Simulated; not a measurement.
# The substitutional impurity Mg_Si in Si3N4 (P6_3/m) at charge +1, part 2 of 2

How does the lattice of Si3N4 (P6_3/m) respond to Mg_Si at charge +1, and which states lie at the filling edge? The model is a cell of 126 host atoms with 1 Si taken out and 1 Mg put in.

Plane-wave PAW DFT, PBEsol; relaxation and single points of a defect supercell at fixed charge in a uniform background.

So far: Set-up; Relaxation, PBEsol.

### 3. Single point on the relaxed structure

Level of this step: plane-wave PAW DFT, PBEsol; single point of a charged defect supercell on the structure relaxed with PBEsol; PAW set soft_1.

The relaxed structure is kept and the sampling changed to a 2×2×2 shifted mesh. This run also reports how far each state near the gap is spread, and the spin density at the nuclei.

The sampling is now a 2×2×2 shifted mesh.

File qp1_M3.point/input.yaml:

```yaml
crystal:
  checkpoint: "../qp1_M3.relax_smeared.run"
  host: checkpoint
total_charge: 1
basis:
  ecutwfc: 420
  xc_grid: 2
hamiltonian:
  xc: pbesol
  pseudopotentials: { kind: paw, paw: { folder: soft_1 }, xc_functional: pbe }
kpoints:
  mp_grid: { grid: [2, 2, 2], shift: [0.5, 0.5, 0.5] }
magnetization:
  spin_polarized: true
  initial_magnetization: 3
  spin_locking: { lock_magnetization: hard }
scf:
  occupations: { method: fermi_dirac, width: 0.01 }
  max_iter: 100
output:
  forces: true
  eigenvalues: true
  charged_corrections:
    epsilon: [4.29, 4.29, 4.37]
    static_epsilon: [8.29, 8.29, 8.25]
    defect_position: [0.352834, 0.473222, 0.583333]
  eigenstates: { localisation: true }
  populations: true
  efg: {}
  band_densities: [{ bands: [v1, v1] }, { bands: [c1, c1] }]
  write_density: true
  write_potential: true
  volumetric_format: npy
checkpoint:
  read: "../qp1_M3.relax_smeared.run"
  write: "../qp1_M3.point.run"
  compress: false
  write_wavefunctions: false
  write_every: 100000
```

Command:

```console
$ dft run input.yaml --threads 4 --pin off --max-ram 15073MiB --backend cpu --events-out ev --progress --plain --runs-dir out
```

Numbers of over 12 decimals in the logs are rounded to 6 here.

What it wrote:

```text
[...]
crystal.checkpoint: the structure is that of <dir>, a `relax` run, at its step 7: its result, under pbesol at a charge of 1 e; 126 atoms read, 0 with a starting moment; crystal.structure_sha256 for this input is
[...]
Crystal: 126 atoms, lattice volume = 1318.628 Å³
Basis set: ecut = 420 eV, 25805 PW (Γ), exchange–correlation on 180×180×120 points (8 copies of the dense FFT grid, shifted against one another)
Bands: 418, of which v1, the nominal top of the filled ones, is band 291 counted from 1 (290 counted from 0)
Symmetry: 1 space group operations
[...]
k-points: 4 of 8 (time reversal used)
[...]
Stability of the state it starts from, as read at its close in the collinear treatment: not read negative (Ritz values of 1 − χ₀K, real part plus size of imaginary part, from 1.0 to 1.2, by its mixing steps under no symmetry); [...]
Starting moments: Σ|m| = 3 μB on 126 of 126 sites; this step starts from the density that it was given
[...]
iter 1 solved again at ethr=8.99e-6 eV; its pass at ethr=3.10e-3 eV (dr2=5.23e-2 eV) is discarded
[...]
SCF iter  12: F=-62257.726920 eV  HF=-62257.726920 eV  |F-HF|=2.78e-9  |Δ(HF+E_count)|=   1.01e-8  Δρ=3.63e-7 (↑2.32e-7 ↓3.63e-7)  dr2=7.29e-9  dr2_m=2.32e-10  M=3.000 μB ∫|m|=3.198 μB  ethr=4.69e-12  ⟨swp⟩=7.0  Hψ=15953  notcnv=0
SCF 1 converged in 12 iterations: F = -62257.726920 eV  dr2 = 7.29e-9
[...]
SCF converged after 12 iterations
[...]
Magnetization: 3.0000 μB (292.0000 up, 289.0000 down)
Absolute magnetization: 3.2012 μB (∫|ρ↑−ρ↓|, with the PAW one-centre terms)
[...]
Per-site moments (μB) at R_I (Å): [(-0.000178122, 0.712795), (-0.00022665, 0.685214), (-0.000160763, 0.712703), [... 123 left out ...]
Free energy (F): -62257.726920 eV
[...]
Internal energy: -62257.722489 eV  (E = F + TS)
E sigma→0 (E₀):  -62257.724705 eV
Entropy (-TS):   -0.004431 eV (-0.035 meV/atom)
Fermi energy:    7.881392 (↑ 10.274881, ↓ 7.809711) eV
[...]
--- Forces (eV/Å), atoms counted from 1 ---
  atom   1  Si     0.02506829    -0.04683093     0.00407230
  atom   2  Si    -0.03559146     0.03452613     0.01595770
  [... 41 atoms left out ...]
  atom  44  Mg    -0.05782269    -0.00164829     0.02148684
  [... 4 atoms left out ...]
  atom  49  Si     0.04401180     0.06101991     0.10821871
  [... 6 atoms left out ...]
  atom  56  Si     0.02341838     0.05010353     0.01174175
  [... 5 atoms left out ...]
  atom  62  N      0.00471681    -0.01199035    -0.00239254
  [... 4 atoms left out ...]
  atom  67  N     -0.00655503    -0.01231895    -0.00991807
  [... 3 atoms left out ...]
  atom  71  N      0.00203648     0.00137516    -0.03097989
  [... 11 atoms left out ...]
  atom  83  N      0.02351421    -0.02594577    -0.01131454
  [... 2 atoms left out ...]
  atom  86  Si    -0.03165873     0.07870770    -0.06817216
  [... 26 atoms left out ...]
  atom 113  N      0.00081085    -0.02036050     0.02055654
  [... 13 atoms left out ...]
  max |Σ_I F_I| component: 1.50e-5 eV/Å
--- PAW observables at the nuclei: V_zz in 10²¹ V/m², potentials from the cell's mean, atoms counted from 1 ---
  [... 2 lines on atoms farther from the defect left out ...]
  atom   2  Si V_zz =    -2.461542   η = 0.6095   by run symmetry: allowed
            electrostatic potential = -1360.220091 V   contact ρ = 12820.515837 e/Å³   contact ρ_s (e/Å³): all electrons -0.096472, valence -0.095083
  [... 82 lines on atoms farther from the defect left out ...]
  atom  44  Mg V_zz =    -0.829638   η = 0.7568   by run symmetry: allowed
[...]
atom  49  Si V_zz =    -2.367361   η = 0.5296   by run symmetry: allowed
[...]
atom  56  Si V_zz =    +1.587182   η = 0.8493   by run symmetry: allowed
[...]
atom  62  N  V_zz =    -5.972469   η = 0.8521   by run symmetry: allowed
[...]
atom  67  N  V_zz =    -2.675665   η = 0.6339   by run symmetry: allowed
[...]
atom  71  N  V_zz =    -2.679298   η = 0.8414   by run symmetry: allowed
[...]
atom  83  N  V_zz =    -4.393143   η = 0.0481   by run symmetry: allowed
[...]
atom  86  Si V_zz =    -2.356747   η = 0.6573   by run symmetry: allowed
[...]
atom 113  N  V_zz =    -2.788002   η = 0.7211   by run symmetry: allowed
[...]
F Makov-Payne    = n/a  (the rows are of the electrons' constant alone; dft place-levels tells what screens the charge)
[...]
--- Band table (eV; the first three rows and the last of 8) ---
[...]
[... further k-points left out ...]
--- Löwdin populations: 126 sites ---
  site symbol       q [e]    m [muB]
     0     Si      2.6361    -0.0019
     1     Si      2.6656    -0.0067
  [... 41 atoms left out ...]
    43     Mg      8.3936    -0.0042
  [... 4 atoms left out ...]
    48     Si      2.6526    -0.0073
  [... 6 atoms left out ...]
    55     Si      2.6507    -0.0099
  [... 5 atoms left out ...]
    61      N      5.9041     0.5063
  [... 4 atoms left out ...]
    66      N      6.0181     0.2164
  [... 3 atoms left out ...]
    70      N      6.0594     0.1508
  [... 11 atoms left out ...]
    82      N      5.8890     0.0315
  [... 2 atoms left out ...]
    85     Si      2.6652    -0.0069
  [... 26 atoms left out ...]
   112      N      6.0533     0.1653
  [... 13 atoms left out ...]
  spilling = 0.013876 (of n_electrons = 581.000000)
--- Band densities, each state counted as filled ---
  window                                       electrons  max residual (eV)  cut levels
  bands: [v1, v1]                    1.000000 + 1.000000             3.5e-5           0
  bands: [c1, c1]                    1.000000 + 1.000000             3.7e-5           0
```

It took 12 min on 4 threads of Arm Neoverse V1, shared host; peak memory 9.9 GiB.

The column dr2 measures how far the density is from self-consistency, as an energy; F and HF (Harris–Foulkes) agree once it is small.

Under PBEsol at a 2×2×2 shifted mesh the largest force component on this structure is 0.11 eV/Å, so it isn't at rest in these settings.

States next to the filling edge at the first k-point, on the run's own zero (eigenstates.tsv). The participation number counts the atoms that a state is spread over, of 126; bands count from 0.

```tsv
spin	band	energy (eV)	occupation	participation	largest share on	share
down	283	7.515	1.00	23.0	N61	0.10
down	284	7.570	1.00	18.7	N66	0.12
down	285	7.614	1.00	43.8	N113	0.07
down	286	7.646	1.00	32.2	N113	0.11
down	287	7.706	1.00	41.4	N103	0.07
down	288	7.787	0.91	34.0	N71	0.11
down	289	7.839	0.05	41.6	N24	0.05
down	290	7.997	0.00	15.2	N62	0.21
down	291	8.036	0.00	16.2	N62	0.18
down	292	12.634	0.00	92.1	Si18	0.02
down	293	12.726	0.00	108.6	Si14	0.02
up	286	7.529	1.00	57.1	N107	0.04
up	287	7.570	1.00	44.2	N66	0.06
up	288	7.635	1.00	27.1	N23	0.11
up	289	7.672	1.00	34.5	N22	0.07
up	290	7.750	1.00	51.8	N66	0.05
up	291	7.821	1.00	40.1	N67	0.08
up	292	12.624	0.00	91.8	Si98	0.02
up	293	12.715	0.00	109.1	Si14	0.02
up	294	12.746	0.00	95.8	Si100	0.02
up	295	12.899	0.00	85.4	Si92	0.02
up	296	12.931	0.00	85.6	Si56	0.03
```

Valence electrons by atom (Löwdin), nearest atoms first, with the excess over far atoms of the same element, which can also hold differences between inequivalent host sites (the log counts sites from 0):

```tsv
atom	distance from the centre (Å)	electrons	excess
Mg44	0.05	8.394	-
N67	1.91	6.018	0.124
N71	1.94	6.059	0.166
N62	1.95	5.904	0.010
N113	1.96	6.053	0.159
Si2	2.90	2.666	0.029
Si86	2.92	2.665	0.028
Si56	3.07	2.651	0.014
```

The largest moments in the atoms' spheres: N62 0.32, N67 0.13, N104 0.11, N20 0.11, N113 0.10, N71 0.09 μB.

Contact couplings A = (2/3) μ0 ge μB gN μN ρs / (2S h), for each element's most abundant magnetic isotope:

```tsv
atom	isotope	distance from the centre (Å)	contact spin density (e/Å³)	A (MHz)
Si56	29Si	3.07	-0.166	7.3
Si52	29Si	3.10	-0.154	6.8
Si86	29Si	2.92	-0.100	4.4
Si2	29Si	2.90	-0.0965	4.2
Si91	29Si	3.10	-0.0903	4.0
Si49	29Si	3.10	-0.0890	3.9
Si89	29Si	3.12	-0.0752	3.3
Si47	29Si	3.11	-0.0731	3.2
N62	14N	1.95	0.193	3.1
Si98	29Si	4.18	-0.0594	2.6
```

Spin density in the ab plane at fractional z = 0.583, through the centre, with atoms of Si and Mg and N within 0.45 Å of it.

Ten even steps from '0' (-0.01 e/Å³) to '9' (0.20 e/Å³), each cell a mean:
```
0000000000000000000000000000000000000
0000000000000000000000000000000000000
0000000000000000000000000000000000000
0000000000000000000000000000000000000
0000000000000000000001100000000001000
0000000000000000001212100000000110000
0000000000000000001200000000000000000
0000000000000000000000000000000000000
0000000000000000000000000000000000000
0000000000000000000000000000000000000
0000000001000000000000000000000000000
0000000254100000000000000000000000000
0000001693000000000012100000000000000
0000029910000000000001100000000111100
0000134200000000000000000000000100000
0000000000014300000000000000000000000
0000000000049300000000000000000000000
0000000000011000000000000000000000000
0000000000000000000000000000000000000
0000000000000000000000000000000000000
0000000000000000000000000000000011100
0000000000000000000000000000000001100
0000000000000000000000000000000000000
0000000000000000000000000000000000000
```
Columns run along a (13.2 Å), rows up along b (13.2 Å). Atoms in or near the plane, at fractional coordinates: Si at (0.02, 0.81), Mg at (0.36, 0.48), Si at (0.69, 0.14), Si at (0.19, 0.20), Si at (0.53, 0.88), Si at (0.86, 0.55), Si at (0.12, 0.65), Si at (0.46, 0.31), Si at (0.79, 0.98), N at (0.00, 0.67), N at (0.33, 0.32), N at (0.67, 0.00), N at (0.20, 0.45), N at (0.55, 0.12) and more.

Valence density in the ab plane at fractional z = 0.583, through the centre, with atoms of Si and Mg and N within 0.45 Å of it. It is the smooth field of the valence electrons, not physical close to the nuclei.

Values in units of 1e0 e/Å³, 13 rows by 16 columns, each cell a mean:
```
0.0 0.1 0.1 0.1 0.1 0.1 0.1 0.1 0.2 0.8 1.9 0.8 0.2 0.2 0.1 0.0
0.2 0.2 0.1 0.1 0.4 0.2 0.1 0.2 0.2 0.4 0.2 0.1 0.2 0.2 0.5 0.4
0.2 0.2 0.2 1.8 2.3 0.3 0.1 0.3 1.5 1.7 0.2 0.1 0.1 1.4 2.8 0.8
1.6 0.5 0.5 1.4 0.5 0.0 0.0 0.4 2.1 1.0 0.1 0.1 0.2 0.8 0.6 0.7
2.1 0.4 0.2 0.2 0.0 0.0 0.0 0.1 0.2 0.1 0.1 0.1 0.1 0.1 0.3 2.1
0.2 0.2 0.2 0.1 0.1 0.1 0.1 0.1 0.1 0.1 0.2 0.1 0.2 0.2 0.4 0.5
0.1 0.1 0.7 2.0 0.7 8.7 5.1 0.1 0.5 2.1 0.7 0.1 0.2 0.5 1.2 0.3
0.1 0.2 1.4 1.7 0.3 2.5 0.5 0.3 1.5 1.7 0.2 0.0 0.2 2.0 2.4 0.3
0.1 0.1 0.2 0.1 0.8 2.7 1.1 0.3 0.4 0.1 0.0 0.0 0.2 0.5 0.3 0.1
0.1 0.1 0.2 0.3 1.3 1.4 0.4 0.2 0.1 0.1 0.0 0.1 0.1 0.1 0.1 0.1
0.2 0.2 0.3 0.4 0.3 0.1 0.1 0.1 0.6 1.1 0.4 0.2 0.2 0.1 0.8 0.9
0.1 0.1 0.9 2.6 0.7 0.1 0.1 0.5 2.6 1.7 0.4 0.4 0.2 0.7 2.8 1.1
0.0 0.1 1.2 1.4 0.2 0.1 0.1 0.2 0.4 0.3 1.9 1.8 0.4 0.6 0.5 0.1
```
Columns run along a (13.2 Å), rows up along b (13.2 Å). Atoms in or near the plane, at fractional coordinates: Si at (0.02, 0.81), Mg at (0.36, 0.48), Si at (0.69, 0.14), Si at (0.19, 0.20), Si at (0.53, 0.88), Si at (0.86, 0.55), Si at (0.12, 0.65), Si at (0.46, 0.31), Si at (0.79, 0.98), N at (0.00, 0.67), N at (0.33, 0.32), N at (0.67, 0.00), N at (0.20, 0.45), N at (0.55, 0.12) and more.

Electrostatic potential energy in the ab plane at fractional z = 0.583, through the centre, with atoms of Si and Mg and N within 0.45 Å of it. With pseudopotentials it is smooth inside the atoms' cores, unlike the true potential.

Values in eV, 13 rows by 16 columns, each cell a mean:
```
 13  11  10  10  12  12  11  10  -3  -7 -16 -11 -18  -7  11  13
 -7  -4  10  12   8   8   9  -8 -17 -10  10   6   5  10   7   8
-16  -7  10 -14 -23  10  10  -1 -18 -11  12  12   9  -9 -30 -15
-17   2  -7  -9   7  13  13   9 -20  -1  12  12  11   3   4  -5
-21 -18 -18   5  13  13  13  12   9  11  13  12  12   9   3 -19
  5  -7   4  12  13  10   5  10  12  12   9  10   6 -14 -20   4
 12  10   4 -17   2 -28 -26   9   7 -19   3  10   0 -17 -11  10
 12  11  -7 -12   4 -15   3   7 -10 -13  12  13  11 -17 -24  10
 13  13  12  11   2 -27 -11 -16 -11  11  13  13  12   5   8  12
 10  11   0 -14  -9  -6 -12 -12   6  13  13   9   9  10  12  12
  9   6 -20 -14   6  11   9   9   4  -1  -5 -18   0  12   2   0
 12   9  -6 -27   5  12  10   6 -27 -14 -20 -12   7   3 -30  -2
 13  13  -2  -8  10  13  12  11   9   8 -18 -15 -10 -15   6  13
```
Columns run along a (13.2 Å; values clipped at the 3rd and 97th percentile), rows up along b (13.2 Å). Atoms in or near the plane, at fractional coordinates: Si at (0.02, 0.81), Mg at (0.36, 0.48), Si at (0.69, 0.14), Si at (0.19, 0.20), Si at (0.53, 0.88), Si at (0.86, 0.55), Si at (0.12, 0.65), Si at (0.46, 0.31), Si at (0.79, 0.98), N at (0.00, 0.67), N at (0.33, 0.32), N at (0.67, 0.00), N at (0.20, 0.45), N at (0.55, 0.12) and more.

From the caveats of place-levels on the PBEsol run of this state at a 2×2×2 shifted mesh, each cut to its opening words:

- charge +1 (3 μB): it parts from the run at its places by a charge that spreads by about 3.6 Å along one vector (2 Å or more is wide), by its potential at epsilon [4.29, 4.29, [...]
- charge +1 (3 μB): its alignment with the host at atomic sites is doubtful: the mean over the far sites moves by +0.0766 eV from their farther parts to their nearer, more than [...]
- charge +1 (3 μB): its moments are held at its close (magnetization.spin_locking), by a field of 0.060 eV a Bohr magneton, and its energy and levels are of the state that this [...]

### 4. Outcome

| Item | Value |
| --- | --- |
| charge | +1 |
| total moment | 3.00 μB, locked in the input |
| energy over the lowest state of this charge, uncorrected | 0.09 eV |
| energy gained in the first finished relaxation of this state as set up | 7.61 eV, from the randomly displaced start |
| largest displacement from the ideal sites | 0.22 Å |
| neighbours of Mg44 | N 1.92, N 1.93, N 1.96, N 1.96, Si 2.91, Si 2.91 Å |
| move of Mg44 off its site | 0.05 Å |
| states at the filling edge | filled in part |
| largest moment in an atom's sphere | 0.32 μB on N62 |

At charge +1 the cell relaxes by 7.61 eV from its start (a figure that depends in part on that start) in its first finished relaxation; after the last one (PBEsol) atoms stand up to 0.22 Å from the ideal sites. place-levels (PBEsol) holds charge +1 at 1 μB (lowest) and 3 μB (0.10 eV over the lowest), and puts (+1/0) at -0.01 eV (with band filling) above the valence top, with a gap of 4.19 eV. Another run of this charge, with another spin or start, lies 0.09 eV lower under PBEsol at a 2×2×2 shifted mesh, a margin that sampling or further relaxation can turn. The energy fell by 7.608 eV from the randomly displaced start; against the sites as typed, N113 ends farthest off, by 0.22 Å, once the mean shift is taken out. Under PBEsol at a 2×2×2 shifted mesh, some levels at the filling edge are filled in part, under a smearing of 0.01 eV. Under PBEsol the spin or a carrier reads as spread out; as far as it is, those hyperfine couplings shrink as the cell grows and aren't those of a centre alone. Fixed occupations did not converge here, and a width of 0.01 eV did. What this leaves open: the images are only 8.7 Å apart; PBEsol makes the gap too small and tends to spread out bound carriers; force components of up to 0.11 eV/Å remain in a run at the final settings.

[Logs are printed without paths, hosts, clocks, repeated set-up lines and the standing remarks that a program may print on its own settings, such as how far it seeks lower states.]

[Hosts, paths, dates, database ids (printed as entryN), source tags and the programs' standing remarks are cut or masked in the printed files.]

[A defect's name tells the site on which it was built; relaxed atoms can leave that site.]

[For some hosts the program warned that the k-mesh of the response run may be too coarse for force constants and the static dielectric constant; such warnings are not shown here.]
